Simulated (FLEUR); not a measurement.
# NiS: parallel and opposed starts, part 2 of 2

Wanted: the moments of NiS and the energy of each order that was tried.

FLEUR MaX-R8.1; PBE with U = 6 eV on Ni d; all-electron FLAPW, Dirac cores, scalar-relativistic bands.

So far, largest spin moment in the muffin-tin sphere (μB): step 2 (order 1, typed as ferro ++) 1.61; step 3 (order 2, typed as antiferro q=(0,0,1/2) +-+-) 1.47; step 4 (run 3 (antiferro +-)) 1.39.

## Step 7: Run 6 (no spin polarisation)

A spinless run shows what the cell costs with no moments; under a U that can hold a penalty on part-filled orbitals beside the lost exchange.

The k list default-1 (kpts.xml, not shown) is a Γ-centred 8×8×4 mesh.

inp.xml

```
<?xml version="1.0" encoding="UTF-8" standalone="no"?>
<fleurInput fleurInputVersion="0.39">
   <comment>
      NiS
   </comment>
   <calculationSetup>
      <cutoffs Kmax="4.31" Gmax="12.9" GmaxXC="12.9" numbands="0"/>
      <scfLoop itmax="120" minDistance="0.0001" maxIterBroyd="15" imix="Anderson" alpha="0.05" precondParam="0.0" spinf="2.0" sdNocoIR="T"/>
      <coreElectrons ctail="T" frcor="F" kcrel="0" coretail_lmax="0"/>
      <xcFunctional name="pbe" relativisticCorrections="F"/>
      <magnetism jspins="1"/>
      <soc l_soc="F" theta="0.0" phi="0.0" spav="F"/>
      <expertModes spex="0" secvar="F"/>
      <geometryOptimization l_f="F" forcealpha="1.0" forcemix="BFGS" epsdisp="0.00001" epsforce="0.00001"/>
      <ldaU l_linMix="F" mixParam="0.05" spinf="1.0"/>
   </calculationSetup>
   <cell>
      <bzIntegration valenceElectrons="48.0" mode="hist" fermiSmearingEnergy="0.00183747">
         <kPointListSelection listName="default-1"/>
         <xi:include xmlns:xi="http://www.w3.org/2001/XInclude" href="kpts.xml"> </xi:include>
      </bzIntegration>
      <xi:include xmlns:xi="http://www.w3.org/2001/XInclude" href="sym.xml"> </xi:include>
      <bulkLattice scale="1.0">
         <bravaisMatrix>
            <row-1>    6.4817606073968967     0.0000000000000000     0.0000000000000000</row-1>
            <row-2>   -3.2408803036889999     5.6133693472563166     0.0000000000000000</row-2>
            <row-3>    0.0000000000000000     0.0000000000000000    10.0911375053639993</row-3>
         </bravaisMatrix>
      </bulkLattice>
   </cell>
   <atomSpecies>
      <species name="Nickel (Ni)" element="Ni" atomicNumber="28">
         <mtSphere radius="2.46" gridPoints="813" logIncrement="0.015"/>
         <atomicCutoffs lmax="10" lnonsphr="8"/>
         <electronConfig flipSpins="F">
            <coreConfig>(1s1/2) (2s1/2) (2p1/2) (2p3/2)</coreConfig>
            <valenceConfig>(3s1/2) (3p1/2) (3p3/2) (4s1/2) (3d3/2) (3d5/2)</valenceConfig>
            <stateOccupation state="(3d3/2)" spinUp="1.600000" spinDown="1.600000"/>
            <stateOccupation state="(3d5/2)" spinUp="2.400000" spinDown="2.400000"/>
         </electronConfig>
         <energyParameters s="4" p="4" d="3" f="4"/>
         <ldaU l="2" U="6.0" J="0.0" l_amf="F"/>
         <lo type="SCLO" l="0" n="3" eDeriv="0"/>
         <lo type="SCLO" l="1" n="3" eDeriv="0"/>
      </species>
      <species name="Sulfur (S)" element="S" atomicNumber="16">
         <mtSphere radius="1.74" gridPoints="575" logIncrement="0.02"/>
         <atomicCutoffs lmax="6" lnonsphr="4"/>
         <electronConfig flipSpins="F">
            <coreConfig>(1s1/2) (2s1/2) (2p1/2) (2p3/2)</coreConfig>
            <valenceConfig>(3s1/2) (3p1/2) (3p3/2)</valenceConfig>
            <stateOccupation state="(3p1/2)" spinUp="0.666667" spinDown="0.666667"/>
            <stateOccupation state="(3p3/2)" spinUp="1.333333" spinDown="1.333333"/>
         </electronConfig>
         <energyParameters s="3" p="3" d="3" f="4"/>
      </species>
   </atomSpecies>
   <atomGroups>
      <atomGroup species="Nickel (Ni)">
         <relPos label="                   1">.0000000000 .0000000000 .0000000000</relPos>
         <relPos label="                   2">.0000000000 .0000000000 1.000/2.000</relPos>
         <force calculate="T" relaxXYZ="TTT"/>
      </atomGroup>
      <atomGroup species="Sulfur (S)">
         <relPos label="                   3">1.000/3.000 -1.000/3.000 1.000/4.000</relPos>
         <relPos label="                   4">-1.000/3.000 1.000/3.000 -1.000/4.000</relPos>
         <force calculate="T" relaxXYZ="TTT"/>
      </atomGroup>
   </atomGroups>
   <output dos="F" band="F" slice="F">
      <bandDOS minEnergy="-.5*Htr" maxEnergy="0.5*Htr" sigma="0.015" storeEVData="T"/>
      <plotting iplot="0" polar="F">
         <plot TwoD="T" vec1="  1.0  0.0  0.0" vec2="  0.0  1.0  0.0" vec3="  0.0  0.0  1.0" zero="  0.0  0.0  0.0" file="plot"/>
      </plotting>
      <moessbauerParams electricFieldGradient="F" isomerShift="F" coreHyperfine="F" valenceHyperfine="F"/>
   </output>
</fleurInput>
```

crystal.txt

```
NiS
&input film=F cartesian=F /
3.43000000001  0.00000000000  0.00000000000
-1.71500000000  2.97046713499  0.00000000000
0.00000000000  0.00000000000  5.34000000000
1.8897261246
1.0 1.0 1.0

4
28 0.00000000000  0.00000000000  0.00000000000
28 0.00000000000  0.00000000000  0.50000000000
16 0.33333333333  0.66666666667  0.25000000000
16 0.66666666667  0.33333333333  0.75000000000

&kpt div1=8 div2=8 div3=4 gamma=T /
```

The run is started by

```bash
$ OMP_NUM_THREADS=1 inpgen -f crystal.txt > inpgen.log  # inp.xml is then edited as shown
$ OMP_NUM_THREADS=1 mpirun -n 4 fleur_MPI > fleur.log
```

Elapsed: 19 s, on 4 MPI ranks of Intel Xeon Platinum 8488C (Sapphire Rapids), shared host; peak memory 0.27 GiB; 76 s of CPU time.

Numbers from this step:

```
free energy                                                       : -104487.6206 eV
program's band gap on this mesh (in a metal only a level spacing) : 0 eV
final state                                                       : non-magnetic (no spin polarisation)
```

It lies 668 meV a seeded atom over the first start.

## Step 8: The states side by side

Free energies are divided by the number of seeded atoms, so that cells of unlike size compare. Wavevectors q in the names are fractions of the primitive cell's reciprocal vectors.

Orders:

| start | final state | typed order kept | energy over the lowest (meV a seeded atom) | largest sphere moment (μB) | net moment (μB a primitive cell) | mesh matched | CPU time (s) |
| --- | --- | --- | --- | --- | --- | --- | --- |
| ferro ++ | ferromagnetic | yes | 223.6 | 1.615 | 3.986 | yes | 230.3 |
| antiferro q=(0,0,1/2) +-+- | antiferromagnetic | yes | 82.87 | 1.469 | 0 | yes | 1142 |
| antiferro +- | antiferromagnetic | yes | 0 | 1.39 | 0 | yes | 216.1 |
| no spin polarisation | non-magnetic | - | 891.5 | 0 | 0 | yes | 75.73 |

## Step 9: Outcome

| Item | Value |
| --- | --- |
| lowest state found | antiferromagnetic (typed antiferro +-) |
| largest site spin moment | 1.39 μB |
| next finished state | antiferromagnetic, 82.9 meV a seeded atom higher |
| spinless run over the lowest (under a U no clean measure of the moments) | 892 meV a seeded atom |

In words: The lowest state found is antiferromagnetic, reached from the start antiferro +-, with moments up to 1.39 μB. The next finished state costs 83 meV a seeded atom. 2 starts gave no converged result and are missing from the ranking; where cut off, the energy had nearly settled 95 meV a seeded atom or more over the lowest. Under a U a spinless run can be left with part-filled orbitals, which the U penalises, or fall into a low-spin state, so its energy is no clean measure of what the moments gain. Only 6 starts were tried; other patterns of signs, canted and longer-period orders were not. Under a U the differences between the orders can hold more than exchange, though the occupations look alike: the program's gaps run from 0.15 to 1.47 eV.

[Logs and program files are shortened in this print: banners, set-up blocks, solver, clock and traceback lines can be left out without a mark of their own.]

[Logs are printed without paths, hosts, clocks, repeated set-up lines and the standing remarks that a program may print on its own settings, such as how far it seeks lower states.]

[Hosts, paths, dates, database ids (printed as entryN), source tags and the programs' standing remarks are cut or masked in the printed files.]

[Where a cell is said to come from a database of computed structures, the database is the Materials Project.]
